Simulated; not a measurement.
# Cost against accuracy in the optics of Na2H2Pt (model structure)

Aim: to see which settings the spectrum of Na2H2Pt (model structure) depends on, and what each costs. The structure is a model built here, which may or may not match a known phase.

Method: DFT, PBE, plane-wave PAW, default files, scalar-relativistic, independent-particle optical response without local fields.

Report form: the programs' logs are mostly left out.

### Step 1. The starting structure

The cell holds 5 atoms: 1 Pt, 2 Na and 2 H. Cell: a = 3.715 Å, b = 5.088 Å, c = 31.400 Å, α = 90.0°, β = 90.0°, γ = 43.1°. All Li replaced by Na in a single layer of Li2H2Pt. Vacuum lies along c. The height across the vacuum is the one that the program set for its solve, not the one typed.

### Step 2. Relaxation

The structure was built or cut out here, so it is relaxed before any spectrum is computed.

This step: DFT, PBE, plane-wave PAW, default files, scalar-relativistic, relaxation.

input.yaml

```yaml
crystal:
  lattice:
    - [3.71483072, 0.0, 0.0]
    - [3.71483072, 3.47635034, 0.0]
    - [0.0, 0.0, 19.30264638]
  atoms:
    - { symbol: Pt, position: [0.0, 0.0, 0.5] }
    - { symbol: Na, position: [0.0, 0.5, 0.41734644] }
    - { symbol: Na, position: [0.0, 0.5, 0.58265356] }
    - { symbol: H, position: [0.0, 0.0, 0.40156205] }
    - { symbol: H, position: [0.0, 0.0, 0.59843795] }
  periodic: [true, true, false]
kpoints:
  mp_grid: { grid: [10, 10, 1] }
scf:
  occupations: { method: fermi_dirac, width: 0.05 }
hamiltonian:
  xc: pbe
  pseudopotentials: { kind: paw }
output:
  forces: true
  stress: true
relax:
  f_tol: 0.02
  max_steps: 50
  cell: {}
```

Started as:

```bash
$ dft run input.yaml --threads 4 --pin off --max-ram 8192MiB --backend cpu --events-out ev --progress --plain --runs-dir out
```

The job ended after 21 s (4 threads of Intel Xeon Platinum 8488C (Sapphire Rapids), shared host; peak memory 0.92 GiB).

With the open boundary the program solves in a cell lengthened to 31.4 Å along the normal; volumes below are of that cell.

The steps of the relaxation:

```csv
step,energy less that of the first step (eV),largest force component (eV/Å),volume (Å³)
1,0.0000,1.6947,405.51
2,-0.4538,0.2971,404.49
3,-0.4560,0.2874,404.86
4,-0.4775,0.0425,405.64
5,-0.4783,0.0039,404.70
6,-0.4784,0.0031,404.05
7*,-0.4783,0.0031,404.05
```

Relaxation steps marked * repeat the geometry before them on a plane-wave basis chosen anew for their cell, so energy and pressure can jump there.

Forces are held to the 8 operations that the run works with; a distortion that breaks them can't arise in this run.

```csv
cell as run,before,after,change
a (Å),3.715,3.667,-1.3 %
b (Å),5.088,5.075,-0.2 %
γ (°),43.10,43.74,+1.5 %
```

The atoms that moved most (Å, along periodic axes as changes of fractional coordinates times the final cell, across vacuum about the mean position):

```csv
atom,dx,dy,dz,length
H4,0.000,0.000,0.221,0.221
H5,0.000,0.000,-0.221,0.221
Na3,0.000,0.000,-0.098,0.098
Na2,0.000,0.000,0.098,0.098
```

Final coordinates:

```xyz
5
Lattice="3.6671 0.0000 0.0000 3.6671 3.5089 0.0000 0.0000 0.0000 31.4005" Properties=species:S:1:pos:R:3
Pt    0.0000    0.0000    9.6513
Na    1.8335    1.7545    8.1540
Na    1.8335    1.7545   11.1486
H     0.0000    0.0000    7.9724
H     0.0000    0.0000   11.3302
```

The relaxation ends with a largest force component of 0.0031 eV/Å.

### Step 3. Spectrum

The spectrum is a sum over vertical transitions between filled and empty bands at the fixed density, so many empty bands are needed.

This step: DFT, PBE, plane-wave PAW, default files, scalar-relativistic, independent-particle optical response without local fields.

input.yaml

```yaml
crystal:
  lattice:
    - [3.6670992971, 0.0, 0.0]
    - [3.6670992971, 3.5089250683, 0.0]
    - [0.0, 0.0, 18.36]
  atoms:
    - { symbol: Pt, position: [0.0, 0.0, 0.5] }
    - { symbol: Na, position: [0.0, 0.5, 0.418448642] }
    - { symbol: Na, position: [0.0, 0.5, 0.581551358] }
    - { symbol: H, position: [0.0, 0.0, 0.4085562307] }
    - { symbol: H, position: [0.0, 0.0, 0.5914437693] }
kpoints:
  mp_grid: { grid: [14, 14, 1] }
scf:
  occupations: { method: fermi_dirac, width: 0.05 }
hamiltonian:
  xc: pbe
  pseudopotentials: { kind: paw }
output:
  optics:
    e_range: [0, 12]
    de: 0.05
    sigma: 0.15
    drude_damping: 0.05
    nscf_kmesh: { grid: [20, 20, 1] }
    bands: { spectra_wanted_up_to: 12 }
```

Wall time 61 s (4 threads); peak memory 3 GiB.

Numbers from this step:

* strongest absorbance peak: 9.191 eV
* peak absorbance: 7.837 %
* bands summed: 68
* spectra valid up to: 17.71 eV
* program's estimate of the k-sum error in Im epsilon: 0.03 %
* electrons in the f-sum: 13.75

The absorbance of the free sheet has structure finer than the step of the table below, so its rows give means over 0.5 eV, whole bins alone (the curve runs from 0.3 to 12 eV). Peaks (eV: height): E ∥ x 1.75: 7.54, 2.50: 3.64, 6.10: 5.56, 7.90: 6.98, 9.20: 7.83, 10.00: 6.64, 10.55: 6.55; E ∥ y 6.25: 5.27, 8.00: 7.69, 9.10: 5.88, 10.50: 7.21, 10.95: 7.04.

Table of absorbance of the free sheet by photon energy; means over each step:

```csv
photon energy (eV),E ∥ x (%),E ∥ y (%)
1.0,4.99,5.39
1.5,5.56,5.02
2.0,4.85,2.78
2.5,3.32,2.09
3.0,2.49,1.92
3.5,1.95,1.87
4.0,1.61,1.51
4.5,1.55,1.41
5.0,1.61,1.42
5.5,1.54,1.44
6.0,4.03,3.01
6.5,3.87,4.02
7.0,3.19,3.21
7.5,4.34,3.44
8.0,6.44,6.69
8.5,3.61,3.34
9.0,5.97,5.11
9.5,5.33,4.82
10.0,6.17,6.25
10.5,6.18,6.78
11.0,5.01,6.19
11.5,4.35,4.10
```

### Step 4. Coarser mesh, 10×10×1

A change of the response mesh tests the sum over the zone.

input.yaml, as its differences from that of step 3:

```diff
@@ -24,3 +24,3 @@
     drude_damping: 0.05
-    nscf_kmesh: { grid: [20, 20, 1] }
+    nscf_kmesh: { grid: [10, 10, 1] }
     bands: { spectra_wanted_up_to: 12 }
```

Elapsed: 26 s, on 4 threads; peak memory 1.6 GiB; 1.7 min of CPU time.

This step gave:

| Quantity | Value |
| --- | --- |
| spectra valid up to | 17.75 eV |
| program's estimate of the k-sum error in Im epsilon | 0.07 % |

The absorbance of the free sheet, E ∥ x has structure finer than the step of the table below, so its rows give means over 0.25 eV, whole bins alone (the curve runs from 0.3 to 12 eV). Peaks (eV: height): base run 1.750: 7.54, 2.500: 3.64, 6.100: 5.56, 7.900: 6.98, 9.200: 7.83, 10.000: 6.64, 10.550: 6.55; coarser mesh, 10×10×1 1.750: 7.55, 2.500: 3.64, 6.100: 5.56, 7.900: 6.98, 9.200: 7.83, 10.000: 6.64, 10.550: 6.55.

The runs together, line E ∥ x. Table of absorbance of the free sheet, E ∥ x by photon energy; means over each step:

```csv
photon energy (eV),base run (%),"coarser mesh, 10×10×1 (%)"
0.50,2.01,2.00
0.75,4.30,4.29
1.00,5.19,5.19
1.25,4.70,4.70
1.50,5.26,5.27
1.75,7.05,7.05
2.00,4.63,4.63
2.25,3.01,3.01
2.50,3.49,3.49
2.75,3.16,3.16
3.00,2.43,2.43
3.25,2.07,2.07
3.50,1.97,1.98
3.75,1.76,1.76
4.00,1.62,1.62
4.25,1.51,1.51
4.50,1.59,1.59
4.75,1.50,1.50
5.00,1.63,1.63
5.25,1.64,1.64
5.50,1.51,1.51
5.75,1.78,1.78
6.00,4.50,4.50
6.25,4.63,4.63
6.50,3.81,3.81
6.75,3.58,3.58
7.00,3.14,3.14
7.25,3.04,3.04
7.50,4.17,4.17
7.75,6.35,6.35
8.00,6.70,6.70
8.25,4.85,4.85
8.50,3.28,3.28
8.75,4.08,4.08
9.00,5.92,5.92
9.25,7.02,7.02
9.50,4.80,4.80
9.75,5.65,5.65
10.00,6.45,6.45
10.25,5.83,5.83
10.50,6.42,6.42
10.75,5.65,5.65
11.00,4.97,4.97
11.25,4.75,4.75
11.50,4.37,4.37
11.75,3.91,3.91
```

The strongest peak stays at 9.19 eV, in 43 % of the base run's time.

### Step 5. Summary of results

- strongest absorbance peak: 9.19 eV
- peak absorbance: 7.84 %

In the base run the highest peak of the absorbance, the carriers’ rise at the lowest energies apart, is 7.8 % of normally incident light, at 9.19 eV (E ∥ x, up to 12 eV). The carriers' damping of 0.05 eV is typed, not computed; it shapes the response at the lowest energies. Spin-orbit coupling is left out although heavy atoms are present. In the base run the cell is 18.4 Å high, and the in-plane polarisability is (ε − 1) times that height over 4π; a run in another cell uses its own height. The Fermi-Dirac width of 0.05 eV acts as an electron temperature of 580 K in the carriers' term.

[Logs are printed without paths, hosts, clocks, repeated set-up lines and the standing remarks that a program may print on its own settings, such as how far it seeks lower states.]

[Hosts, paths, dates, database ids (printed as entryN), source tags and the programs' standing remarks are cut or masked in the printed files.]
